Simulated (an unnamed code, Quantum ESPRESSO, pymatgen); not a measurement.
# Cs3Sb2I9: a ladder of relaxations against experiment

The experiment: a structure determination of Cs3Sb2I9 (Zhurnal Strukturnoi Khimii (Issue-No. from 1981) 40 705 1999; from the Crystallography Open Database) gives coordinates of symmetry P-3m1 and, in the standard setting, a = 8.4350 Å, c = 10.3900 Å; the temperature isn't stated. Of 1 other database entry left by a screen for date, conditions and known doubts (one for each paper, copies merged, outliers from papers on other subjects dropped), 1 agrees within 0.3 % on the edges; its volume differs by +0.7 %. The calculations give a static lattice, without the thermal and zero-point expansion that the measured cell holds, so a cell somewhat smaller than measured can be the better one. How near does each level of theory come, and at what cost?

Method: plane-wave DFT, scalar-relativistic, without spin-orbit coupling; levels PBEsol, r2SCAN, LDA and PBEsol-D3(BJ), program as each step says, in the unnamed code.

Most raw output is cut from this account.

## (1) Set-up

The structure is trigonal, space group P-3m1 (No. 164). The conventional cell has a = 8.435 Å, b = 8.435 Å, c = 10.390 Å, α = 90.00°, β = 90.00°, γ = 120.00°. Nearest to Cs lie 12 I at 4.22 to 4.29 Å. Cs has 12 I at 4.17 to 4.24 Å nearest. Sb has 6 I at 2.87 to 3.14 Å nearest. Nearest to I lie 1 Sb at 2.87 Å and 4 Cs at 4.22 to 4.29 Å. Nearest to I lie 2 Sb at 3.14 Å and 4 Cs at 4.17 to 4.22 Å. Farther neighbours and most contacts between anions are not listed.

Coordinates:

```cif
data_structure
_symmetry_space_group_name_H-M 'P 1'
_symmetry_Int_Tables_number 1
_cell_length_a 8.4350
_cell_length_b 8.4350
_cell_length_c 10.3900
_cell_angle_alpha 90.000
_cell_angle_beta 90.000
_cell_angle_gamma 120.000
_cell_volume 640.20
loop_
_atom_site_label
_atom_site_type_symbol
_atom_site_fract_x
_atom_site_fract_y
_atom_site_fract_z
_atom_site_occupancy
Cs1 Cs 0.00000 0.00000 0.00000 1
Cs2 Cs 0.66667 0.33333 0.32570 1
Cs3 Cs 0.33333 0.66667 0.67430 1
Sb4 Sb 0.66667 0.33333 0.80960 1
Sb5 Sb 0.33333 0.66667 0.19040 1
I6 I 0.66470 0.83235 0.33920 1
I7 I 0.16765 0.83235 0.33920 1
I8 I 0.16765 0.33530 0.33920 1
I9 I 0.83235 0.66470 0.66080 1
I10 I 0.83235 0.16765 0.66080 1
I11 I 0.33530 0.16765 0.66080 1
I12 I 0.00000 0.50000 0.00000 1
I13 I 0.50000 0.50000 0.00000 1
I14 I 0.50000 0.00000 0.00000 1
```

## (2) PBEsol, the base run

The work starts with PBEsol at the base settings of this series. The cutoff is 420 eV.

The input, input.yaml:

```yaml
crystal:
  lattice:
    - [8.435, 0.0, 0.0]
    - [-4.2175, 7.3049242809, 0.0]
    - [0.0, 0.0, 10.39]
  atoms:
    - { symbol: Cs, position: [0.0, 0.0, 0.0] }
    - { symbol: Cs, position: [0.6666666667, 0.3333333333, 0.3257] }
    - { symbol: Cs, position: [0.3333333333, 0.6666666667, 0.6743] }
    - { symbol: Sb, position: [0.6666666667, 0.3333333333, 0.8096] }
    - { symbol: Sb, position: [0.3333333333, 0.6666666667, 0.1904] }
    - { symbol: I, position: [0.6647, 0.83235, 0.3392] }
    - { symbol: I, position: [0.16765, 0.83235, 0.3392] }
    - { symbol: I, position: [0.16765, 0.3353, 0.3392] }
    - { symbol: I, position: [0.83235, 0.6647, 0.6608] }
    - { symbol: I, position: [0.83235, 0.16765, 0.6608] }
    - { symbol: I, position: [0.3353, 0.16765, 0.6608] }
    - { symbol: I, position: [0.0, 0.5, 0.0] }
    - { symbol: I, position: [0.5, 0.5, 0.0] }
    - { symbol: I, position: [0.5, 0.0, 0.0] }
kpoints:
  mp_grid: { grid: [4, 4, 3] }
scf:
  occupations: { method: fermi_dirac, width: 0.05 }
hamiltonian:
  xc: pbesol
  pseudopotentials: { kind: paw, paw: { folder: soft_1 }, xc_functional: pbe }
relax:
  f_tol: 0.01
  max_steps: 60
  cell: { stress_tol: 0.02 }
output:
  forces: true
  stress: true
```

The run is started by

```
> dft run input.yaml --threads 4 --pin off --max-ram 8192MiB --backend cpu --events-out ev --progress --plain --runs-dir out
```

The job ended after 54 s (4 threads of Arm Neoverse V1, shared host; peak memory 2 GiB; 3.5 min of CPU time).

The PAW files were generated with PBE; the program regenerates their frozen core and local potential for this functional.

Relaxation path:

```tsv
step	energy less that of the first step (eV)	largest force component (eV/Å)	pressure (GPa)	volume (Å³)
1	0.0000	0.2052	-0.27	640.20
2	-0.0192	0.0857	-0.19	631.17
3	-0.0269	0.0217	0.09	619.76
4	-0.0280	0.0091	0.00	620.93
5*	-0.0265	0.0091	0.00	620.93
```

Relaxation steps marked * repeat the geometry before them on a plane-wave basis chosen anew for their cell, so energy and pressure can jump there.

Forces are held to the 12 operations that the run works with; a distortion that breaks them can't arise in this run.

```tsv
conventional cell, symmetrised	before	after	change
a (Å)	8.435	8.345	-1.1 %
b (Å)	8.435	8.345	-1.1 %
c (Å)	10.390	10.297	-0.9 %
volume (Å³/atom)	45.73	44.35	-3.0 %
```

The atoms that moved most (Å, as changes of fractional coordinates times the final cell):

```tsv
atom	dx	dy	dz	length
I9	0.000	0.039	0.001	0.039
I7	-0.034	0.020	-0.001	0.039
I10	0.034	-0.020	0.001	0.039
I6	0.034	0.020	-0.001	0.039
I11	-0.034	-0.020	0.001	0.039
I8	0.000	-0.039	-0.001	0.039
Cs2	0.000	0.000	0.033	0.033
Cs3	0.000	0.000	-0.033	0.033
```

Final coordinates:

```
Cs Sb I
1.0
     8.34470    0.00000    0.00000
    -4.17235    7.22673    0.00000
     0.00000    0.00000   10.29652
Cs Sb I
3 2 9
Direct
  0.00000 0.00000 0.00000
  0.66667 0.33333 0.32892
  0.33333 0.66667 0.67108
  0.66667 0.33333 0.81106
  0.33333 0.66667 0.18894
  0.67013 0.83507 0.33915
  0.16493 0.83507 0.33915
  0.16493 0.32987 0.33915
  0.83507 0.67013 0.66085
  0.83507 0.16493 0.66085
  0.32987 0.16493 0.66085
  0.00000 0.50000 0.00000
  0.50000 0.50000 0.00000
  0.50000 0.00000 0.00000
```

Conventional cell: a = 8.3447 Å (-1.07 %), c = 10.2965 Å (-0.90 %); volume 44.352 Å³ an atom.

PBEsol: volume error -3.0 %.

## (3) r2SCAN

The meta-GGA r2SCAN adds the kinetic-energy density and is more flexible than a GGA; it wants a higher cutoff. The cutoff is 500 eV.

Changes to input.yaml since step 2:

```diff
@@ -25,4 +25,4 @@
 hamiltonian:
-  xc: pbesol
-  pseudopotentials: { kind: paw, paw: { folder: soft_1 }, xc_functional: pbe }
+  xc: r2scan
+  pseudopotentials: { kind: paw, paw: { folder: soft_1 } }
 relax:
```

Run time: 1.9 min. Hardware: 4 threads; peak memory 3.6 GiB; 7.6 min of CPU time.

The PAW files were generated with PBE; the program regenerates their frozen core for this functional.

Conventional cell: a = 8.5394 Å (+1.24 %), c = 10.5129 Å (+1.18 %); volume 47.422 Å³ an atom.

r2SCAN: volume error +3.7 %, against -3.0 % for PBEsol; the edges move by 2.33 % at most.

## (4) LDA

LDA binds too strongly as a rule, so it should give a small cell.

Changes to input.yaml since step 3:

```diff
@@ -25,4 +25,4 @@
 hamiltonian:
-  xc: r2scan
-  pseudopotentials: { kind: paw, paw: { folder: soft_1 } }
+  xc: lda
+  pseudopotentials: { kind: paw, paw: { folder: soft_1 }, xc_functional: pbe }
 relax:
```

Elapsed: 79 s, on 4 threads; peak memory 1.9 GiB.

Conventional cell: a = 8.1556 Å (-3.31 %), c = 10.1068 Å (-2.73 %); volume 41.584 Å³ an atom.

LDA: volume error -9.1 %, against -3.0 % for PBEsol; the edges move by 2.27 % at most.

## (5) PBEsol-D3(BJ)

Semilocal functionals miss long-range dispersion, so an attractive term is added, which should shrink the cell.

Changes to input.yaml since step 4:

```diff
@@ -25,4 +25,5 @@
 hamiltonian:
-  xc: lda
+  xc: pbesol
   pseudopotentials: { kind: paw, paw: { folder: soft_1 }, xc_functional: pbe }
+  dispersion: d3bj
 relax:
```

It took 92 s on 4 threads; peak memory 2.1 GiB; 6 min of CPU time.

Conventional cell: a = 8.1283 Å (-3.64 %), c = 10.0761 Å (-3.02 %); volume 41.181 Å³ an atom.

PBEsol-D3(BJ): volume error -9.9 %, against -3.0 % for PBEsol; the edges move by 2.59 % at most.

## (6) PBEsol (QE, GBRV)

The next run changes the settings shown in the input.

The input, pw.in:

```
&control
  calculation = 'vc-relax'
  pseudo_dir = './'
  outdir = './tmp'
  disk_io = 'none'
  tstress = .true.
  tprnfor = .true.
  forc_conv_thr = 3.89e-04
  etot_conv_thr = 1.0e-4
  nstep = 60
/
&system
  ibrav = 0
  nat = 14
  ntyp = 3
  ecutwfc = 40
  ecutrho = 240
  occupations = 'smearing'
  smearing = 'fd'
  degauss = 0.00367
/
&electrons
  conv_thr = 7.0e-08
  mixing_beta = 0.4
  electron_maxstep = 120
/
&ions
/
&cell
  press_conv_thr = 0.15
/
ATOMIC_SPECIES
  Cs 132.905 cs_pbesol_v1.uspp.F.UPF
  Sb 121.760 sb_pbesol_v1.4.uspp.F.UPF
  I 126.904 i_pbesol_v1.uspp.F.UPF
CELL_PARAMETERS angstrom
  8.43500000 0.00000000 0.00000000
  -4.21750000 7.30492428 0.00000000
  0.00000000 0.00000000 10.39000000
ATOMIC_POSITIONS crystal
  Cs 0.00000000 0.00000000 0.00000000
  Cs 0.66666667 0.33333333 0.32570000
  Cs 0.33333333 0.66666667 0.67430000
  Sb 0.66666667 0.33333333 0.80960000
  Sb 0.33333333 0.66666667 0.19040000
  I 0.66470000 0.83235000 0.33920000
  I 0.16765000 0.83235000 0.33920000
  I 0.16765000 0.33530000 0.33920000
  I 0.83235000 0.66470000 0.66080000
  I 0.83235000 0.16765000 0.66080000
  I 0.33530000 0.16765000 0.66080000
  I 0.00000000 0.50000000 0.00000000
  I 0.50000000 0.50000000 0.00000000
  I 0.50000000 0.00000000 0.00000000
K_POINTS automatic
  4 4 3 0 0 0
```

The run is started by

```
> OMP_NUM_THREADS=1 mpirun -n 4 pw.x -nk 4 -in pw.in > pw.x.log
```

The run was cut off at its time limit.

The time limit ended the run. More cores or a longer limit might finish it.

## (7) Side by side

```tsv
run	Δa (%)	Δc (%)	c/a	ΔV (%)	largest atom shift from the start (Å)	wall time
PBEsol	-1.07	-0.90	1.2339	-3.0	0.039	54 s
r2SCAN	+1.24	+1.18	1.2311	+3.7	0.035	1.9 min
LDA	-3.31	-2.73	1.2393	-9.1	0.089	79 s
PBEsol-D3(BJ)	-3.64	-3.02	1.2396	-9.9	0.105	92 s
```

The measured c/a is 1.2318. Shifts are changes of fractional coordinates times the final cell. The unnamed code times are on 4 threads of Arm Neoverse V1, shared host.

## (8) Results

```yaml
measured_volume: 45.729 Å³ an atom
range_over_the_levels_shown_base_settings: -9.9 to +3.7 %
a_pbesol: 8.3447 Å (measured 8.4350 Å)
c_pbesol: 10.2965 Å (measured 10.3900 Å)
```

**Reading.** Among the levels shown here at base settings, nearest the measured volume is PBEsol (-3.0 %) and furthest PBEsol-D3(BJ) (-9.9 %). Thermal and zero-point motion add to the measured volume, from a few tenths of a percent in stiff or open networks to a few percent in soft salts, soft metals and crystals of the lightest elements, and a static lattice lacks it, so the fair target lies somewhat below the measured value, by an amount that wasn't calculated. The other entries differ from the reference by up to 0.7 % in volume. The order among levels that lie close together is therefore not settled, and convergence was looked at for the base level at most. PBEsol adds 6.1 points of volume to LDA, and both lie below the measurement. Dispersion changes the volume by -6.9 points in PBEsol-D3(BJ). No denser mesh or higher cutoff was run at the base level, so convergence in that isn't shown. No run shown here has spin-orbit coupling, which can matter for elements this heavy. Among the unnamed-code levels shown, wall times run from 54 s (PBEsol) to 1.9 min (r2SCAN); they depend on the number of relaxation steps and on a shared host as well as on the functional. The series held 2 more runs that this account leaves out, of which 1 didn't finish. A further level at base settings is among them, so «nearest», «furthest» and the ranges hold for the levels shown alone.

[Logs are printed without paths, hosts, clocks, repeated set-up lines and the standing remarks that a program may print on its own settings, such as how far it seeks lower states.]

[Hosts, paths, dates, database ids (printed as entryN), source tags and the programs' standing remarks are cut or masked in the printed files.]

[Quantum ESPRESSO's closing line is left out.]

[This study's Quantum ESPRESSO runs used version 7.5.]
